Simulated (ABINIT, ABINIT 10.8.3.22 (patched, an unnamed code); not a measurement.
# BeTe (F-43m): G0W0 on several meshes in ABINIT

Wanted: mesh dependence and cost of G0W0 for BeTe (F-43m).

Calculated with ABINIT 10.8.3.22 (patched build); LDA and many-body steps on it, plane waves.

Report form: the programs' logs are mostly left out.

The database entry behind the starting cell differs from later determinations by our own check (an axis about 1.5 % short against later determinations), so it need not match the best structure at ambient conditions.

## Step 1: The starting structure

Symmetry: F-43m, No. 216, cubic system. Conventional cell: a = 5.540 Å, b = 5.540 Å, c = 5.540 Å, α = 90.00°, β = 90.00°, γ = 90.00°. Nearest to Be lie 4 Te at 2.40 Å. Te has 4 Be at 2.40 Å nearest. Farther neighbours and most contacts between anions are not listed.

The cell and positions come from the Crystallography Open Database and are kept as given unless a step says otherwise. Spin-orbit coupling is left out unless a step names it.

## Step 2: Empty states on the mesh, 4×4×4 mesh, 85 bands

This step: ABINIT 10.8.3.22 (patched build); DFT, LDA, plane waves, norm-conserving pseudopotentials.

The sums over transitions need many empty states on a uniform mesh; this step solves for them.

run.abi

```
acell 3*1.0 Angstrom
rprim 
  0.000000000000 2.770000000000 2.770000000000
  2.770000000000 0.000000000000 2.770000000000
  2.770000000000 2.770000000000 -0.000000000000
ntypat 2
znucl 4 52
natom 2
typat 1 2
xred 
  0.000000000000 0.000000000000 0.000000000000
  0.250000000000 0.250000000000 0.250000000000
pp_dirpath "pseudos"
pseudos "Be.upf, Te.upf"
ecut 38
ngkpt 4 4 4
nshiftk 1
shiftk 0 0 0
kptopt 1
chksymbreak 0
iscf -2
irdden 1
istwfk *1
nband 85
nbdbuf 6
tolwfr 1e-09
nstep 60
prtvol 0
indata_prefix "in"
outdata_prefix "out"
tmpdata_prefix "tmp"
```

Run with:

```
abinit run.abi > log
```

Run time: 50 s. Hardware: 1 MPI rank of Arm Neoverse V2, shared host; peak memory 0.09 GiB.

This step gave:

| Quantity | Value |
| --- | --- |
| gap | 1.775 eV |
| k of the valence top | 0, 0, 0 |
| k of the conduction bottom | 0.5, 0.5, 0 |
| least direct gap | 3.600 eV |
| k points computed | 8 |
| lowest point of the top converged band, above the valence top | 70.0731 eV |

On this mesh the gap is 1.775 eV.

The density comes from a self-consistent run that is not shown.

## Step 3: Screening, 4×4×4 mesh, 38 bands, screening to 114.3 eV

The RPA dielectric matrix is built and inverted for each q.

This step: RPA screening on LDA, plane waves, norm-conserving pseudopotentials.

run.abi: that of step 2 with these lines changed.

```diff
@@ -20,10 +20,11 @@
 chksymbreak 0
-iscf -2
-irdden 1
 istwfk *1
-nband 85
-nbdbuf 6
-tolwfr 1e-09
-nstep 60
-prtvol 0
+occopt 1
+irdwfk 1
+optdriver 3
+nband 38
+ecuteps 4.2
+inclvkb 2
+awtr 1
+symchi 1
 indata_prefix "in"
```

Run with:

```
abinit run.abi > log
```

Wall time 14 s (1 MPI rank); peak memory 0.19 GiB.

Numbers from this step:

```
ε∞ with local fields, on this mesh, along the program's q direction : 9.259
the same without local fields                                       : 10.54
plasma frequency                                                    : 25.47 eV
plane waves in the screening matrix                                 : 113
```

Local fields lower ε∞ by 12 %. On a Γ-centred mesh this coarse the value itself is usually too large, while a short band sum pulls it down.

## Step 4: 4×4×4

The self-energy is evaluated for the states that the input lists, and the levels follow from it, in one-shot runs by the linearised quasiparticle equation.

This step: G0W0 on LDA, plane waves, norm-conserving pseudopotentials.

run.abi: that of step 3 with these lines changed.

```diff
@@ -23,8 +23,17 @@
 irdwfk 1
-optdriver 3
+optdriver 4
 nband 38
+gwcalctyp 0
+ecutsigx 38
+symsigma 1
+nkptgw 2
+kptgw 
+  0.0000000000 0.0000000000 0.0000000000
+  0.5000000000 0.5000000000 0.0000000000
+bdgw 
+  8 13
+  9 12
 ecuteps 4.2
-inclvkb 2
-awtr 1
-symchi 1
+irdscr 1
+ppmodel 1
 indata_prefix "in"
```

Run with:

```
abinit run.abi > log
```

It took 5.1 s on 1 MPI rank; peak memory 0.24 GiB.

This step gave:

```
G0W0 gap on the points computed              : 3.041 eV
starting gap on the mesh                     : 1.775 eV
k of the valence top                         : 0, 0, 0
k of the conduction bottom                   : 0.5, 0.5, 0
Z at the valence top                         : 0.808
Z at the conduction bottom                   : 0.818
least direct G0W0 gap on the computed points : 5.169 eV
```

The gap on the mesh goes from 1.77 eV to 3.04 eV, a correction of +1.27 eV.

## Step 5: Empty states on the mesh, 6×6×6 mesh, 42 bands

This step: DFT, LDA, plane waves, norm-conserving pseudopotentials.

run.abi: that of step 4 with these lines changed.

```diff
@@ -15,3 +15,3 @@
 ecut 38
-ngkpt 4 4 4
+ngkpt 6 6 6
 nshiftk 1
@@ -20,20 +20,10 @@
 chksymbreak 0
+iscf -2
+irdden 1
 istwfk *1
-occopt 1
-irdwfk 1
-optdriver 4
-nband 38
-gwcalctyp 0
-ecutsigx 38
-symsigma 1
-nkptgw 2
-kptgw 
-  0.0000000000 0.0000000000 0.0000000000
-  0.5000000000 0.5000000000 0.0000000000
-bdgw 
-  8 13
-  9 12
-ecuteps 4.2
-irdscr 1
-ppmodel 1
+nband 42
+nbdbuf 4
+tolwfr 1e-09
+nstep 60
+prtvol 0
 indata_prefix "in"
```

Run with:

```
abinit run.abi > log
```

Wall time 35 s (1 MPI rank); peak memory 0.09 GiB.

Numbers from this step:

| Property | Result |
| --- | --- |
| gap | 1.775 eV |
| k of the valence top | 0, 0, 0 |
| k of the conduction bottom | 0.5, 0.5, 0 |
| least direct gap | 3.600 eV |
| k points computed | 16 |
| lowest point of the top converged band, above the valence top | 35.19 eV |

On this mesh the gap is 1.775 eV.

## Step 6: Screening, 6×6×6 mesh, 38 bands, screening to 114.3 eV

This step: RPA screening on LDA, plane waves, norm-conserving pseudopotentials.

run.abi: that of step 5 with these lines changed.

```diff
@@ -20,10 +20,11 @@
 chksymbreak 0
-iscf -2
-irdden 1
 istwfk *1
-nband 42
-nbdbuf 4
-tolwfr 1e-09
-nstep 60
-prtvol 0
+occopt 1
+irdwfk 1
+optdriver 3
+nband 38
+ecuteps 4.2
+inclvkb 2
+awtr 1
+symchi 1
 indata_prefix "in"
```

Run with:

```
abinit run.abi > log
```

The job ended after 87 s (1 MPI rank; peak memory 0.33 GiB).

This step gave:

```yaml
eps_infinity_with_local_fields_on_this_mesh_along_the_program_s_q_direction: 7.523
the_same_without_local_fields: 8.611
plasma_frequency: 25.47 eV
plane_waves_in_the_screening_matrix: 113
```

## Step 7: 6×6×6

This step: G0W0 on LDA, plane waves, norm-conserving pseudopotentials.

run.abi: that of step 6 with these lines changed.

```diff
@@ -23,8 +23,17 @@
 irdwfk 1
-optdriver 3
+optdriver 4
 nband 38
+gwcalctyp 0
+ecutsigx 38
+symsigma 1
+nkptgw 2
+kptgw 
+  0.0000000000 0.0000000000 0.0000000000
+  0.5000000000 0.5000000000 0.0000000000
+bdgw 
+  8 13
+  9 12
 ecuteps 4.2
-inclvkb 2
-awtr 1
-symchi 1
+irdscr 1
+ppmodel 1
 indata_prefix "in"
```

Run with:

```
abinit run.abi > log
```

Wall time 9.4 s (1 MPI rank); peak memory 0.42 GiB.

Numbers from this step:

```yaml
g0w0_gap_on_the_points_computed: 3.061 eV
starting_gap_on_the_mesh: 1.775 eV
k_of_the_valence_top: 0, 0, 0
k_of_the_conduction_bottom: 0.5, 0.5, 0
z_at_the_valence_top: 0.808
z_at_the_conduction_bottom: 0.818
least_direct_g0w0_gap_on_the_computed_points: 5.182 eV
```

Against G0W0 in ABINIT (4×4×4 mesh, 38 bands, screening to 114.3 eV, Godby-Needs plasmon pole), the gap moves by +0.020 eV.

## Step 8: The runs together

Times are wall times on 1 MPI rank of Arm Neoverse V2, shared host, good to a factor of about two. A run's time includes the screening step that it read.

```csv
run,mesh,bands,screening cutoff (eV),DFT gap (eV),gap on the mesh (eV),direct (eV),ε∞ used,time
4×4×4,4×4×4,38,114.3,1.775,3.041,5.169,9.26,19 s
6×6×6,6×6×6,38,114.3,1.775,3.061,5.182,7.52,96 s
```

## Step 9: What came out

| Quantity | Value |
| --- | --- |
| 4×4×4 | 3.041 eV |
| 6×6×6 | 3.061 eV |
| known limits | not at the basis limit; exchange with frozen shells missing; no spin-orbit coupling; coarse k mesh |

**Reading.** 6×6×6: +0.020 eV against 4×4×4. Bands and cutoff are finite, so the gap is not at the basis limit. The miss can reach some tenths of an eV and take either sign; the mesh is an error of its own. In the G0W0 runs levels were corrected at 2 k points alone, so a gap called «on the mesh» is the least over those, and an edge elsewhere would be missed. The 4×4×4 mesh is coarse for this cell, which bears on the long-range parts of exchange and screening. The norm-conserving file of at least one element keeps a d shell over frozen s and p shells of the same row. Exchange with those shells is missing from the self-energy, an error of 0.3 to 0.9 eV in cases checked, whose sign depends on which edge lies on those atoms. The many-body steps are scalar-relativistic: spin-orbit coupling is not in them.

[Paths, hosts, dates, memory and timing lines, banners, echoed tables and standing remarks are left out of the program output.]

[Logs are printed without paths, hosts, clocks, repeated set-up lines and the standing remarks that a program may print on its own settings, such as how far it seeks lower states.]

[Runs of the session that timed out or met a known fault of the program may be left out.]

[Hosts, paths, dates, database ids (printed as entryN), source tags and the programs' standing remarks are cut or masked in the printed files.]

[G0W0 gaps are taken among the corrected bands and points alone; a level outside them can change the order at an edge.]

[Where the unnamed code stands beside ABINIT at settings called matched, ABINIT's density can come from a denser mesh and the files from another edition; pairs whose starting gaps differed by over 0.03 eV were left out, so agreement reads better than it is.]
